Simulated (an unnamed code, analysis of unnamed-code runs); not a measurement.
**Charge state 0 of V_B-O_N in BN (P6_3/mmc)**

Wanted: the geometry of V_B-O_N at charge 0 in BN (P6_3/mmc), and the states that it brings. We take a cell of 216 host atoms with 1 site emptied and 1 O put on a site of the host.

Method: plane-wave PAW DFT, PBEsol; relaxation and single points of a defect supercell, in the unnamed code.

## 1. The starting structure

The cell holds 215 atoms: 107 B, 107 N and 1 O. Its edges and angles: a = 13.011 Å, b = 13.011 Å, c = 13.322 Å, α = 90.0°, β = 90.0°, γ = 120.0°. It derives from BN (space group P6_3/mmc). Nearest the centre at fractional (0.500, 0.500, 0.375): O106 at 0.72 Å, B100 at 1.91 Å, B101 at 1.91 Å, N131 at 1.91 Å, N177 at 1.91 Å, N105 at 2.61 Å, N107 at 2.61 Å, B124 at 2.61 Å.

Known beforehand: the electronic dielectric constant, (4.79, 4.79, 2.73), and the static one, (6.56, 6.56, 3.17), computed on the host (DFPT, PBEsol).

The cell's shortest repeat is 13.0 Å.

The total moment is held at 2 μB.

## 2. Geometry, PBEsol

Each atom starts 0.05 Å or so off its site in a random direction: a symmetric start keeps its symmetry, and would miss off-centre moves and Jahn–Teller distortions. Forces are taken at the zone centre alone. The moment is locked at 2 μB to get this spin state; other moments, where tried, are runs of their own.

The input, q0_M2.relax_smeared/input.yaml:

```yaml
crystal:
  lattice:
    - [3.756, 2.168528, 0.0]
    - [-3.756, 2.168528, 0.0]
    - [0.0, 0.0, 6.661]
  atoms:
    - { symbol: B, position: [0.0, 0.66666667, 0.25] }
    - { symbol: B, position: [0.33333333, 0.33333333, 0.25] }
    - { symbol: B, position: [0.66666667, 0.0, 0.25] }
    - { symbol: B, position: [0.0, 0.33333333, 0.75] }
    - { symbol: B, position: [0.33333333, 0.0, 0.75] }
    - { symbol: B, position: [0.66666667, 0.66666667, 0.75] }
    - { symbol: "N", position: [0.0, 0.33333333, 0.25] }
    - { symbol: "N", position: [0.33333333, 0.0, 0.25] }
    - { symbol: "N", position: [0.66666667, 0.66666667, 0.25] }
    - { symbol: "N", position: [0.0, 0.66666667, 0.75] }
    - { symbol: "N", position: [0.33333333, 0.33333333, 0.75] }
    - { symbol: "N", position: [0.66666667, 0.0, 0.75] }
  supercell: [3, 3, 2]
  defects: [{ vacancy: 101 }, { substitution: { at: 106, symbol: O } }]
basis:
  ecutwfc: 420
  xc_grid: 2
hamiltonian:
  xc: pbesol
kpoints:
  mp_grid: { grid: [1, 1, 1] }
magnetization:
  spin_polarized: true
  initial_magnetization: 2
  spin_locking: { lock_magnetization: hard }
scf:
  occupations: { method: fermi_dirac, width: 0.01 }
  max_iter: 60
output:
  forces: true
  charged_corrections:
    epsilon: [4.79, 4.79, 2.73]
    static_epsilon: [6.56, 6.56, 3.17]
    defect_position: [0.5, 0.5, 0.375]
relax:
  f_tol: 0.01
  max_steps: 80
  random_displacement: { amplitude: 0.05, seed: 7015 }
checkpoint:
  write: "../q0_M2.relax_smeared.run"
  compress: false
  write_wavefunctions: true
  write_every: 100000
```

The run is started by

```console
> dft run input.yaml --threads 12 --pin off --max-ram 56524MiB --backend cuda --events-out ev --progress --plain --runs-dir out
```

Numbers of over 12 decimals in the logs are rounded to 6 here.

The program printed:

```text
[... repeated set-up lines and file paths are left out, and long positions are rounded to six places ...]
Engine: dft, aarch64-unknown-linux-gnu
Pseudopotentials: kind: paw
Pseudopotential: B, paw, valence charge 3, recommended cutoff 420 eV (normal), B.paw
Pseudopotential: N, paw, valence charge 5, recommended cutoff 420 eV (normal), N.paw
Pseudopotential: O, paw, valence charge 6, recommended cutoff 420 eV (normal), O.paw
Functional definition: PBEsol
  exchange = pbesol_x
  correlation = pbesol_c
[...]
Crystal: 215 atoms, lattice volume = 1953.136 Å³
Basis set: ecut = 420 eV, 38193 PW (Γ), exchange–correlation on 180×180×180 points (8 copies of the dense FFT grid, shifted against one another)
Bands: 647, of which v1, the nominal top of the filled ones, is band 431 counted from 1 (430 counted from 0)
Symmetry: 1 space group operations
k-points: 1
Non-local potential: B, projectors of the file, l = 0: 2, l = 1: 2, l = 2: 1
Non-local potential: N, projectors of the file, l = 0: 2, l = 1: 2, l = 2: 1
Non-local potential: O, projectors of the file, l = 0: 2, l = 1: 2, l = 2: 1
PAW form: soft (Blöchl's): semilocal exchange-correlation on the pseudo side does not see the compensation charge
PAW frozen core: B, regenerated for the run's functional, and the local potential with it (the file was generated under x = pbe(κ = 0.804, μ = 0.219515), c = pbe(β = 0.066725))
PAW frozen core: N, regenerated for the run's functional, and the local potential with it (the file was generated under x = pbe(κ = 0.804, μ = 0.219515), c = pbe(β = 0.066725))
PAW frozen core: O, regenerated for the run's functional, and the local potential with it (the file was generated under x = pbe(κ = 0.804, μ = 0.219515), c = pbe(β = 0.066725))
PAW one-centre angular grid: B, 110 points (default); XC on 64 Gauss nodes
PAW one-centre angular grid: N, 110 points (default); XC on 64 Gauss nodes
PAW one-centre angular grid: O, 110 points (default); XC on 64 Gauss nodes
Starting moments: Σ|m| = 2 μB on 215 of 215 sites
Initial wavefunctions: pseudopotential atomic-orbital guess
[...]
Functional: x = pbesol(κ = 0.804, μ = 0.123457), c = pbesol(β = 0.046)
SCF iter   1: F=—  HF=-57798.212293 eV  |F-HF|=—  |Δ(HF+E_count)|=         —  Δρ=7.26e-2 (↑7.10e-2 ↓7.26e-2)  dr2=3.98e2  dr2_m=1.44e0  M=2.000 μB ∫|m|=2.041 μB  β_m=0.30  ethr=3.10e-3  ⟨swp⟩=6.0  Hψ=5888  notcnv=0  defer=150
preconditioner: auto → Resta (q_TF=auto, 2.381 Å⁻¹)  ε∞=3.2  [insulator: Δε(μ)=0.295 eV  Ē_g=16.702 eV  σ=0.010 eV  W_gap=1.00  n_scr=406 (ndim 8)  ℏωp=24.7 eV  f_vac=0.000  D(μ)=0.00/eV (n_scr^D=0)  ε∞_Penn≈3.2]
spin=Collinear: Resta preconditioning applied to the charge; magnetization (m = ρ↑ − ρ↓) channel mixes plain (no charge-response kernel on spin).
SCF iter   2: F=—  HF=-57706.317517 eV  |F-HF|=—  |Δ(HF+E_count)|=    9.19e1  Δρ=4.20e-2 (↑4.13e-2 ↓4.20e-2)  dr2=1.29e2  dr2_m=5.56e-1  M=2.000 μB ∫|m|=2.034 μB  β_m=0.47  ethr=3.10e-3  ⟨swp⟩=2.5  Hψ=2375  notcnv=0  defer=410
[...]
SCF iter  18: F=-57657.535652 eV  HF=-57657.535652 eV  |F-HF|=4.45e-8  |Δ(HF+E_count)|=   4.35e-8  Δρ=1.62e-6 (↑4.55e-7 ↓1.62e-6)  dr2=8.89e-8  dr2_m=1.18e-8  M=2.000 μB ∫|m|=2.168 μB  ethr=1.09e-10  ⟨swp⟩=3.0  Hψ=2166  notcnv=0
SCF 1 converged in 18 iterations: F = -57657.535652 eV  dr2 = 8.89e-8
  greatest PAW one-centre occupation: 0.865 electrons in one spin orbital (limit 2), on the O atom at site 105 (counted from 0), in its partial waves of l = 0
relax step   1: F+E_penalty+E_count = -57657.53565167 eV  Δ(F+E_penalty+E_count) = +0.000e0 eV  max|allowed force component| = 5.002e0 eV/Å  Δτ_max = 0.0000 Å  (18 SCF iters, dr2 threshold 2.50e-6 eV, accepted)
[...]
Initial density: handed on by an earlier stage of this run
Starting moments: Σ|m| = 2 μB on 215 of 215 sites; this step starts from the density that it was given
[...]
iter 1 solved again at ethr=2.36e-4 eV; its pass at ethr=3.10e-3 eV (dr2=2.03e0 eV) is discarded
SCF iter   1: F=—  HF=-57666.056386 eV  |F-HF|=—  |Δ(HF+E_count)|=         —  Δρ=6.25e-3 (↑5.94e-3 ↓6.25e-3)  dr2=2.05e0  dr2_m=3.41e-2  M=2.000 μB ∫|m|=2.173 μB  β_m=0.30  ethr=2.36e-4  ⟨swp⟩=1.0  Hψ=6093  notcnv=0  defer=353
[...]
SCF 2 converged in 9 iterations: F = -57665.526322 eV  dr2 = 4.75e-6
[...]
SCF 3 converged in 9 iterations: F = -57668.149753 eV  dr2 = 4.20e-6
[...]
SCF 4 converged in 6 iterations: F = -57668.351367 eV  dr2 = 1.56e-5
[...]
SCF 5 converged in 7 iterations: F = -57668.304326 eV  dr2 = 7.88e-6
[...]
SCF 6 converged in 10 iterations: F = -57668.413295 eV  dr2 = 3.67e-9
[...]
SCF 7 converged in 8 iterations: F = -57668.425169 eV  dr2 = 1.46e-7
[...]
SCF 8 converged in 7 iterations: F = -57668.426587 eV  dr2 = 2.83e-8
[...]
SCF 9 converged in 8 iterations: F = -57668.426949 eV  dr2 = 4.28e-9
[...]
SCF converged after 8 iterations
[...]
- { symbol: B, position: [0.888953, 2.0312111362164043e-5, 0.624825] }
    - { symbol: B, position: [0.666513, 0.111090, 0.874915] }
    - { symbol: B, position: [0.777616, -3.695624558996968e-5, 0.874861] }
    - { symbol: B, position: [0.888730, 0.222197, 0.874954] }
    - { symbol: N, position: [0.666736, 0.111121, 0.624831] }
    - { symbol: N, position: [0.777855, 3.0290177152225706e-5, 0.624592] }
    - { symbol: N, position: [0.888964, 0.222256, 0.624923] }
    - { symbol: N, position: [0.666514, 0.222202, 0.875022] }
    - { symbol: N, position: [0.777626, 0.111089, 0.874894] }
    - { symbol: N, position: [0.888737, -2.4865620140368527e-5, 0.874907] }
    - { symbol: B, position: [0.666538, 0.555784, 0.126006] }
    - { symbol: B, position: [0.777685, 0.444651, 0.125744] }
    - { symbol: B, position: [0.888824, 0.333529, 0.125137] }
    - { symbol: B, position: [0.664509, 0.442357, 0.378498] }
    - { symbol: B, position: [0.776644, 0.332181, 0.375254] }
    - { symbol: B, position: [0.888311, 0.554619, 0.376197] }
    - { symbol: N, position: [0.666606, 0.444635, 0.126076] }
    - { symbol: N, position: [0.777716, 0.333513, 0.125420] }
    - { symbol: N, position: [0.888812, 0.555744, 0.125581] }
    - { symbol: N, position: [0.678228, 0.555356, 0.388224] }
    - { symbol: N, position: [0.777360, 0.443200, 0.376181] }
    - { symbol: N, position: [0.888022, 0.332569, 0.375027] }
    - { symbol: B, position: [0.666697, 0.555624, 0.624204] }
    - { symbol: B, position: [0.777773, 0.444486, 0.625324] }
    - { symbol: B, position: [0.888935, 0.333366, 0.625141] }
    - { symbol: B, position: [0.666516, 0.444445, 0.875131] }
    - { symbol: B, position: [0.777623, 0.333322, 0.875079] }
    - { symbol: B, position: [0.888733, 0.555535, 0.875136] }
    - { symbol: N, position: [0.666719, 0.444437, 0.625217] }
    - { symbol: N, position: [0.777837, 0.333348, 0.625231] }
    - { symbol: N, position: [0.888935, 0.555595, 0.625377] }
    - { symbol: N, position: [0.666519, 0.555533, 0.875150] }
    - { symbol: N, position: [0.777628, 0.444424, 0.875166] }
    - { symbol: N, position: [0.888738, 0.333312, 0.875031] }
    - { symbol: B, position: [0.666617, 0.888995, 0.124595] }
    - { symbol: B, position: [0.777666, 0.777935, 0.125177] }
    - { symbol: B, position: [0.888757, 0.666850, 0.125603] }
    - { symbol: B, position: [0.668279, 0.778739, 0.371704] }
    - { symbol: B, position: [0.778646, 0.668353, 0.378358] }
    - { symbol: B, position: [0.889091, 0.889182, 0.374961] }
    - { symbol: N, position: [0.666671, 0.778010, 0.124769] }
    - { symbol: N, position: [0.777730, 0.666873, 0.125744] }
    - { symbol: N, position: [0.888872, 0.889114, 0.124984] }
    - { symbol: N, position: [0.666239, 0.889805, 0.373471] }
    - { symbol: N, position: [0.778705, 0.778786, 0.375015] }
    - { symbol: N, position: [0.889714, 0.666333, 0.376400] }
    - { symbol: B, position: [0.666723, 0.888847, 0.624325] }
    - { symbol: B, position: [0.777805, 0.777754, 0.624756] }
    - { symbol: B, position: [0.888866, 0.666707, 0.625336] }
    - { symbol: B, position: [0.666509, 0.777735, 0.874869] }
    - { symbol: B, position: [0.777612, 0.666633, 0.875073] }
    - { symbol: B, position: [0.888720, 0.888844, 0.874967] }
    - { symbol: N, position: [0.666745, 0.777819, 0.624195] }
    - { symbol: N, position: [0.777882, 0.666762, 0.625187] }
    - { symbol: N, position: [0.888986, 0.888962, 0.624945] }
    - { symbol: N, position: [0.666518, 0.888865, 0.874802] }
    - { symbol: N, position: [0.777630, 0.777754, 0.874974] }
    - { symbol: N, position: [0.888743, 0.666643, 0.875136] }
```

Run time: 16 s. Hardware: 1 × NVIDIA GB200 with 12 threads of Arm Neoverse V2, shared host; peak memory 2.6 GiB.

Relaxation path:

| step | energy less that of the first step (eV) | largest force component (eV/Å) |
| --- | --- | --- |
| 1 | 0.0000 | 5.0018 |
| 3 | -10.6141 | 0.9142 |
| 5 | -10.7687 | 0.9531 |
| 7 | -10.8895 | 0.0944 |
| 9 | -10.8913 | 0.0080 |

Relaxation step 5 was tried and not accepted.

The atoms that moved most (Å, from the sites as typed, ahead of the random displacement, the mean shift of all atoms taken out):

| atom | dx | dy | dz | length |
| --- | --- | --- | --- | --- |
| N177 | 0.134 | 0.076 | 0.177 | 0.234 |
| N131 | -0.133 | 0.076 | -0.170 | 0.229 |
| O106 | 0.000 | -0.091 | 0.000 | 0.091 |
| B171 | 0.000 | -0.025 | 0.047 | 0.054 |
| B124 | 0.000 | -0.026 | -0.046 | 0.052 |
| B196 | -0.008 | 0.019 | 0.045 | 0.050 |
| B195 | 0.009 | 0.019 | -0.043 | 0.048 |
| B100 | 0.028 | -0.026 | 0.001 | 0.038 |

The largest force component ends at 0.0080 eV/Å, within the tolerance of 0.01 eV/Å. The energy fell by 10.89 eV, counted from the randomly displaced start.

Neighbours of the ideal centre at the end:

| atom | distance (Å) |
| --- | --- |
| O106 | 0.816 |
| B101 | 1.916 |
| B100 | 1.917 |
| N177 | 2.063 |
| N131 | 2.064 |
| N107 | 2.585 |
| N105 | 2.587 |
| B171 | 2.598 |
| B124 | 2.600 |

## 3. Levels and charges at this geometry

This run also reports how far each state near the gap is spread, and the spin density at the nuclei.

The input, q0_M2.point/input.yaml:

```yaml
crystal:
  checkpoint: "../q0_M2.relax_smeared.run"
  host: checkpoint
basis:
  ecutwfc: 420
  xc_grid: 2
hamiltonian:
  xc: pbesol
kpoints:
  mp_grid: { grid: [1, 1, 1] }
magnetization:
  spin_polarized: true
  initial_magnetization: 2
  spin_locking: { lock_magnetization: hard }
scf:
  occupations: { method: fermi_dirac, width: 0.01 }
  max_iter: 60
output:
  forces: true
  eigenvalues: true
  charged_corrections:
    epsilon: [4.79, 4.79, 2.73]
    static_epsilon: [6.56, 6.56, 3.17]
    defect_position: [0.5, 0.5, 0.375]
  eigenstates: { localisation: true }
  populations: true
  efg: {}
  band_densities: [{ bands: [v1, v1] }, { bands: [c1, c1] }]
  write_density: true
  write_potential: true
  volumetric_format: npy
checkpoint:
  read: "../q0_M2.relax_smeared.run"
  write: "../q0_M2.point.run"
  compress: false
  write_wavefunctions: false
  write_every: 100000
```

The program printed:

```text
crystal.checkpoint: the structure is that of <dir>, a `relax` run, at its step 9: its result, under pbesol at a charge of 0 e; 215 atoms read, 0 with a starting moment; crystal.structure_sha256 for th [...]
[...]
Crystal: 215 atoms, lattice volume = 1953.136 Å³
Basis set: ecut = 420 eV, 38193 PW (Γ), exchange–correlation on 180×180×180 points (8 copies of the dense FFT grid, shifted against one another)
[...]
SCF iter   1: F=—  HF=-57668.426949 eV  |F-HF|=—  |Δ(HF+E_count)|=         —  Δρ=3.56e-7 (↑2.17e-7 ↓3.56e-7)  dr2=4.27e-9  dr2_m=4.82e-10  M=2.000 μB ∫|m|=2.198 μB  β_m=0.30  ethr=1.57e-12  ⟨swp⟩=6.0  [...]
[...]
SCF iter   2: F=-57668.426949 eV  HF=-57668.426949 eV  |F-HF|=7.28e-11  |Δ(HF+E_count)|=  4.22e-10  Δρ=2.21e-7 (↑1.05e-7 ↓2.21e-7)  dr2=1.09e-9  dr2_m=2.89e-10  M=2.000 μB ∫|m|=2.198 μB  ethr=1.00e-12 [...]
SCF 1 converged in 2 iterations: F = -57668.426949 eV  dr2 = 1.09e-9
[...]
SCF converged after 2 iterations
[...]
spilling = 0.007074 (of n_electrons = 862.000000)
--- Band densities, each state counted as filled ---
[...]
```

It took 12 s on 1 × NVIDIA GB200 with 12 threads; peak memory 2.4 GiB.

States next to the filling edge at the first k-point, on the run's own zero (eigenstates.tsv). The participation number counts the atoms that a state is spread over, of 215; bands count from 0.

| spin | band | energy (eV) | occupation | participation | largest share on | share |
| --- | --- | --- | --- | --- | --- | --- |
| down | 424 | 4.535 | 1.00 | 30.2 | N189 | 0.05 |
| down | 425 | 4.541 | 1.00 | 57.6 | N118 | 0.04 |
| down | 426 | 4.587 | 1.00 | 45.8 | N211 | 0.03 |
| down | 427 | 4.589 | 1.00 | 46.4 | N116 | 0.04 |
| down | 428 | 4.591 | 1.00 | 38.4 | N202 | 0.08 |
| down | 429 | 4.644 | 1.00 | 23.7 | N131 | 0.11 |
| down | 430 | 5.093 | 0.00 | 5.0 | N131 | 0.31 |
| down | 431 | 6.118 | 0.00 | 3.8 | N177 | 0.36 |
| down | 432 | 8.852 | 0.00 | 105.6 | B147 | 0.02 |
| down | 433 | 8.867 | 0.00 | 87.5 | B4 | 0.03 |
| down | 434 | 8.869 | 0.00 | 86.3 | B6 | 0.03 |
| up | 426 | 4.506 | 1.00 | 48.1 | N198 | 0.03 |
| up | 427 | 4.523 | 1.00 | 52.9 | N128 | 0.03 |
| up | 428 | 4.561 | 1.00 | 29.1 | N118 | 0.06 |
| up | 429 | 4.570 | 1.00 | 35.9 | N48 | 0.04 |
| up | 430 | 4.587 | 1.00 | 45.7 | N211 | 0.03 |
| up | 431 | 4.592 | 1.00 | 46.3 | N116 | 0.04 |
| up | 432 | 8.853 | 0.00 | 106.7 | B147 | 0.02 |
| up | 433 | 8.867 | 0.00 | 87.9 | B4 | 0.03 |
| up | 434 | 8.869 | 0.00 | 86.3 | B6 | 0.03 |
| up | 435 | 8.896 | 0.00 | 98.7 | B209 | 0.03 |
| up | 436 | 8.903 | 0.00 | 92.1 | B208 | 0.03 |

Under PBEsol at the zone centre alone, the highest filled state is spin down, spread over 24 of 215 atoms, and the lowest empty one, 0.45 eV above it, is spin down, spread over 5 of 215 atoms.

The largest moments in the atoms' spheres: N177 0.41, N131 0.41, O106 0.05, N201 0.04, N203 0.04, N178 0.04 μB.

Contact couplings A = (2/3) μ0 ge μB gN μN ρs / (2S h), for each element's most abundant magnetic isotope:

| atom | isotope | distance from the centre (Å) | contact spin density (e/Å³) | A (MHz) |
| --- | --- | --- | --- | --- |
| N131 | 14N | 2.06 | 1.25 | 29.8 |
| N177 | 14N | 2.06 | 1.24 | 29.7 |
| O106 | 17O | 0.82 | 0.546 | -24.5 |
| N130 | 14N | 4.03 | 0.252 | 6.0 |
| N178 | 14N | 4.03 | 0.252 | 6.0 |
| N201 | 14N | 4.41 | 0.245 | 5.9 |
| N203 | 14N | 4.41 | 0.245 | 5.9 |
| B196 | 11B | 3.16 | -0.0429 | -4.6 |
| B195 | 11B | 3.16 | -0.0422 | -4.5 |
| B148 | 11B | 5.65 | 0.0408 | 4.3 |

From the caveats of place-levels on the PBEsol run of this state at the zone centre alone, each cut to its opening words:

- charge 0 (2 μB): its only k-point is the zone centre, where a defect's energies can be off by tenths of an eV or more

## 4. Summary of results

```
charge                                                                 : 0
total moment                                                           : 2.00 μB, locked in the input
energy gained in the first finished relaxation of this state as set up : 10.89 eV, from the randomly displaced start
largest displacement from the ideal sites                              : 0.23 Å
atoms nearest to the centre                                            : O 0.82, B 1.92, B 1.92, N 2.06, N 2.06, N 2.58, N 2.59, B 2.60, B 2.60 Å
highest filled state at the first k-point                              : spin down, spread over 24 of 215 atoms
lowest empty state at the first k-point                                : 0.45 eV above it, spin down, spread over 5 of 215 atoms
largest contact hyperfine coupling                                     : 30 MHz (14N, N131)
```

At charge 0 the cell relaxes by 10.89 eV from its start (a figure that depends in part on that start) in its first finished relaxation; after the last one (PBEsol) atoms stand up to 0.23 Å from the ideal sites; at the first k-point the highest filled state is spread over 24 of 215 atoms and the lowest empty one lies 0.45 eV above it. place-levels (PBEsol) holds charge 0 at 2 μB. The energy fell by 10.891 eV from the randomly displaced start; against the sites as typed, N177 ends farthest off, by 0.23 Å, once the mean shift is taken out. Limits: PBEsol makes the gap too small and tends to spread out bound carriers.

[Logs are printed without paths, hosts, clocks, repeated set-up lines and the standing remarks that a program may print on its own settings, such as how far it seeks lower states.]

[Hosts, paths, dates, database ids (printed as entryN), source tags and the programs' standing remarks are cut or masked in the printed files.]

[A defect's name tells the site on which it was built; relaxed atoms can leave that site.]

[For some hosts the program warned that the k-mesh of the response run may be too coarse for force constants and the static dielectric constant; such warnings are not shown here.]
